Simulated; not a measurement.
# Magnetic state of CrPbO3 from several starts, part 2 of 2

Wanted: the moments of CrPbO3 and the energy of each order that was tried.

Plane-wave spin-polarised DFT; first run at PBEsol with U = 3.5 eV on Cr d; each input names its own settings.

So far, largest site moment (μB): step 2 (start 1: ferro +) 2.22; step 3 (order 2, typed as antiferro q=(1/2,1/2,1/2) +−) 2.22.

## 4. Run 3 (antiferro q=(0,0,1/2) +−) (continued)

Level of this step: PBEsol with U = 3.5 eV on Cr d; plane-wave spin-polarised DFT, collinear, default PAW files, self-consistent single point.

Site moment by atom:

| atom | site moment (μB) |
| --- | --- |
| Cr1 | 2.20 |
| Cr2 | -2.20 |
| Pb3 | 0.00 |
| Pb4 | 0.00 |
| O5 | 0.00 |
| O6 | 0.00 |
| O7 | -0.17 |
| O8 | 0.17 |
| O9 | -0.17 |
| O10 | 0.17 |

The run ends antiferromagnetic, with moments up to 2.20 μB, 13.7 meV an atom above the first run in free energy.

## 5. Run 4 (antiferro q=(0,1/2,1/2) +−)

A self-consistent run from these starting moments shows which magnetic state they lead to.

To compare like with like, the orbital state of the lowest run so far is carried over.

This order needs a doubled cell of 10 atoms.

This run holds the same structure in another cell (b 4.011 → 8.022 Å, c 8.022 → 5.673 Å, α 90.0 → 45.0°).

Contents of input.yaml:

```yaml
crystal:
  lattice:
    - [4.0112, 0.0, 0.0]
    - [0.0, 8.0224, 0.0]
    - [0.0, 4.0112, 4.0112]
  atoms:
    - { symbol: Cr, position: [0.0, 0.0, 0.0], spin: 3.0 }
    - { symbol: Cr, position: [0.0, 0.5, 0.0], spin: -3.0 }
    - { symbol: Pb, position: [0.5, 0.0, 0.5] }
    - { symbol: Pb, position: [0.5, 0.5, 0.5] }
    - { symbol: O, position: [0.0, 0.75, 0.5] }
    - { symbol: O, position: [0.0, 0.25, 0.5] }
    - { symbol: O, position: [0.0, 0.25, 0.0] }
    - { symbol: O, position: [0.0, 0.75, 0.0] }
    - { symbol: O, position: [0.5, 0.0, 0.0] }
    - { symbol: O, position: [0.5, 0.5, 0.0] }
magnetization:
  spin_polarized: true
kpoints:
  mp_grid: { grid: [8, 4, 8] }
hamiltonian:
  xc: pbesol
  hubbard:
    occupation_matrices:
      a0_more:
        matrix:
          - [0.3611, 0.0, 0.0, 0.0, 0.0]
          - [0.0, 0.9069, 0.0, 0.0, 0.0]
          - [0.0, 0.0, 0.9069, 0.0, 0.0]
          - [0.0, 0.0, 0.0, 0.3611, 0.0]
          - [0.0, 0.0, 0.0, 0.0, 0.9069]
      a0_less:
        matrix:
          - [0.2503, 0.0, 0.0, 0.0, 0.0]
          - [0.0, 0.1087, 0.0, 0.0, 0.0]
          - [0.0, 0.0, 0.1087, 0.0, 0.0]
          - [0.0, 0.0, 0.0, 0.2503, 0.0]
          - [0.0, 0.0, 0.0, 0.0, 0.1087]
    sites:
      - { site: 0, l: d, u_eff: 3.5, starting_ns: [{ spin: up, occupation_matrix: a0_more }, { spin: down, occupation_matrix: a0_less }] }
      - { site: 1, l: d, u_eff: 3.5, starting_ns: [{ spin: up, occupation_matrix: a0_less }, { spin: down, occupation_matrix: a0_more }] }
scf:
  occupations: { method: fermi_dirac, width: 0.1 }
  lower_state_search: "off"
checkpoint:
  write: ground.run
  compress: false
  write_wavefunctions: false
  write_every: 100000
```

Command:

```bash
$ dft run input.yaml --threads 4 --pin off --max-ram 15360MiB --backend cpu --events-out ev --progress --plain --runs-dir out
```

Numbers of over 12 decimals in the logs are rounded to 6 here.

The program printed:

```text
[...]
Crystal: 10 atoms, lattice volume = 129.078 Å³
Basis set: ecut = 420 eV, 2497 PW (Γ)
Bands: 59, of which v1, the nominal top of the filled ones, is band 46 counted from 1 (45 counted from 0)
Symmetry: 16 space group operations
[...]
k-points: 45 of 256
[...]
Starting moments: Σ|m| = 6 μB on 2 of 10 sites
[...]
Free energy (F): -33566.906818 eV
[...]
Internal energy: -33566.680936 eV  (E = F + TS)
E sigma→0 (E₀):  -33566.793877 eV
Entropy (-TS):   -0.225881 eV (-22.588 meV/atom)
Fermi energy:    9.436736 eV
[...]
--- Specified on-site occupations, and those of the state reported ---
  electrons in the specified blocks: 8.5392 specified, 8.5617 found
[...]
Occupation matrices written to <dir>
[key lines of the parts left out:]
SCF converged after 16 iterations
Magnetization: 0.0000 μB (46.0000 up, 46.0000 down)
```

The job ended after 9.6 s (4 threads of Arm Neoverse V1, shared host; peak memory 0.91 GiB; 37 s of CPU time).

The run ends antiferromagnetic, with moments up to 2.21 μB, 13.6 meV an atom above the first run in free energy.

## 6. The states side by side

Lowest of the starts tried; no proof of the ground state. Ranking, by row:

| typed order | final state | order kept | energy over the lowest (meV an atom) | energy (meV a magnetic atom) | largest moment (μB) | net moment (μB a cell) | atoms |
| --- | --- | --- | --- | --- | --- | --- | --- |
| ferro + | ferromagnetic | yes | 0 | 0 | 2.222 | 2.006 | 5 |
| antiferro q=(0,1/2,1/2) +- | antiferromagnetic | yes | 13.64 | 68.18 | 2.214 | 0 | 10 |
| antiferro q=(0,0,1/2) +- | antiferromagnetic | yes | 13.73 | 68.66 | 2.197 | 0 | 10 |
| antiferro q=(1/2,1/2,1/2) +- | antiferromagnetic | yes | 17.62 | 88.11 | 2.22 | 0 | 10 |

## 7. Do the couplings give these energies?

Couplings from a run on the lowest state (constrained moments), the nearest shells, then any above a tenth of the largest J:

```
 pair  distance (Å)  mean J (meV)  range within the shell (meV)
Cr–Cr          4.01          3.34                             0
Cr–Cr          5.67          2.00                             0
Cr–Cr          6.95          1.25                             0
Cr–Cr          8.02        -0.226                             0
Cr–Cr          8.97        0.0431                             0
```

With E = −Σ J e·e over ordered pairs, summed pair by pair out to 9.83 Å, the orders cost (meV a magnetic atom):

```csv
typed order,self-consistent,from the couplings
ferro +,0.0,0.0
"antiferro q=(0,1/2,1/2) +-",68.2,60.5
"antiferro q=(0,0,1/2) +-",68.7,66.5
"antiferro q=(1/2,1/2,1/2) +-",88.1,62.1
```

## 8. Results

```yaml
lowest_state_found: ferromagnetic (typed ferro +)
largest_site_moment_in_that_state: 2.22 μB
net_moment_a_cell_in_that_state: 2.01 μB
next_state: antiferromagnetic, 68.2 meV a magnetic atom higher
```

In words: Of the runs that finished, the ferromagnetic state from the start «ferro +» lies lowest, with moments up to 2.22 μB, 68 meV a magnetic atom below the next, an antiferromagnetic state. The moments on Cr change by no more than 2 % between the orders, so they keep their size. The couplings rank the orders otherwise than the self-consistent runs; why was not tested. These are free energies at a smearing of 0.1 eV; extrapolated to zero width the step to the next state is 79.7 meV a magnetic atom.

**Limits.** Only free energies at a smearing of 0.1 eV are compared; with states at the Fermi level the differences shift at zero width. Only 4 distinct collinear end states were compared; further patterns, canted and longer-period orders are not in the ranking. Computed site moments are spin alone, inside a sphere; measured ones hold the orbital part as well. The cell is a database entry; whether it is the phase that this substance takes at low temperature was not checked, so the results belong to this structure alone. This state has no gap, for one spin at least. Whether the real crystal is a metal was not checked: correlation or a distortion that this level or cell lacks can open a gap in such compounds, and a U can create order in a metal.

Calculation against experiment:

| quantity | measured | PBEsol with U = 3.5 eV on Cr d |
| --- | --- | --- |
| moment (Cr) (μB) | 2.2 | 2.22 (+1.0 %) |

Measured values from arxiv:2410.11649 (2024).

Verdict: The moment is off by +1.0 %. No cell relaxation is part of this session.

[Logs and program files are shortened in this print: banners, set-up blocks, solver, clock and traceback lines can be left out without a mark of their own.]

[Logs are printed without paths, hosts, clocks, repeated set-up lines and the standing remarks that a program may print on its own settings, such as how far it seeks lower states.]

[Hosts, paths, dates, database ids (printed as entryN), source tags and the programs' standing remarks are cut or masked in the printed files.]

[Where a cell is said to come from a database of computed structures, the database is the Materials Project.]
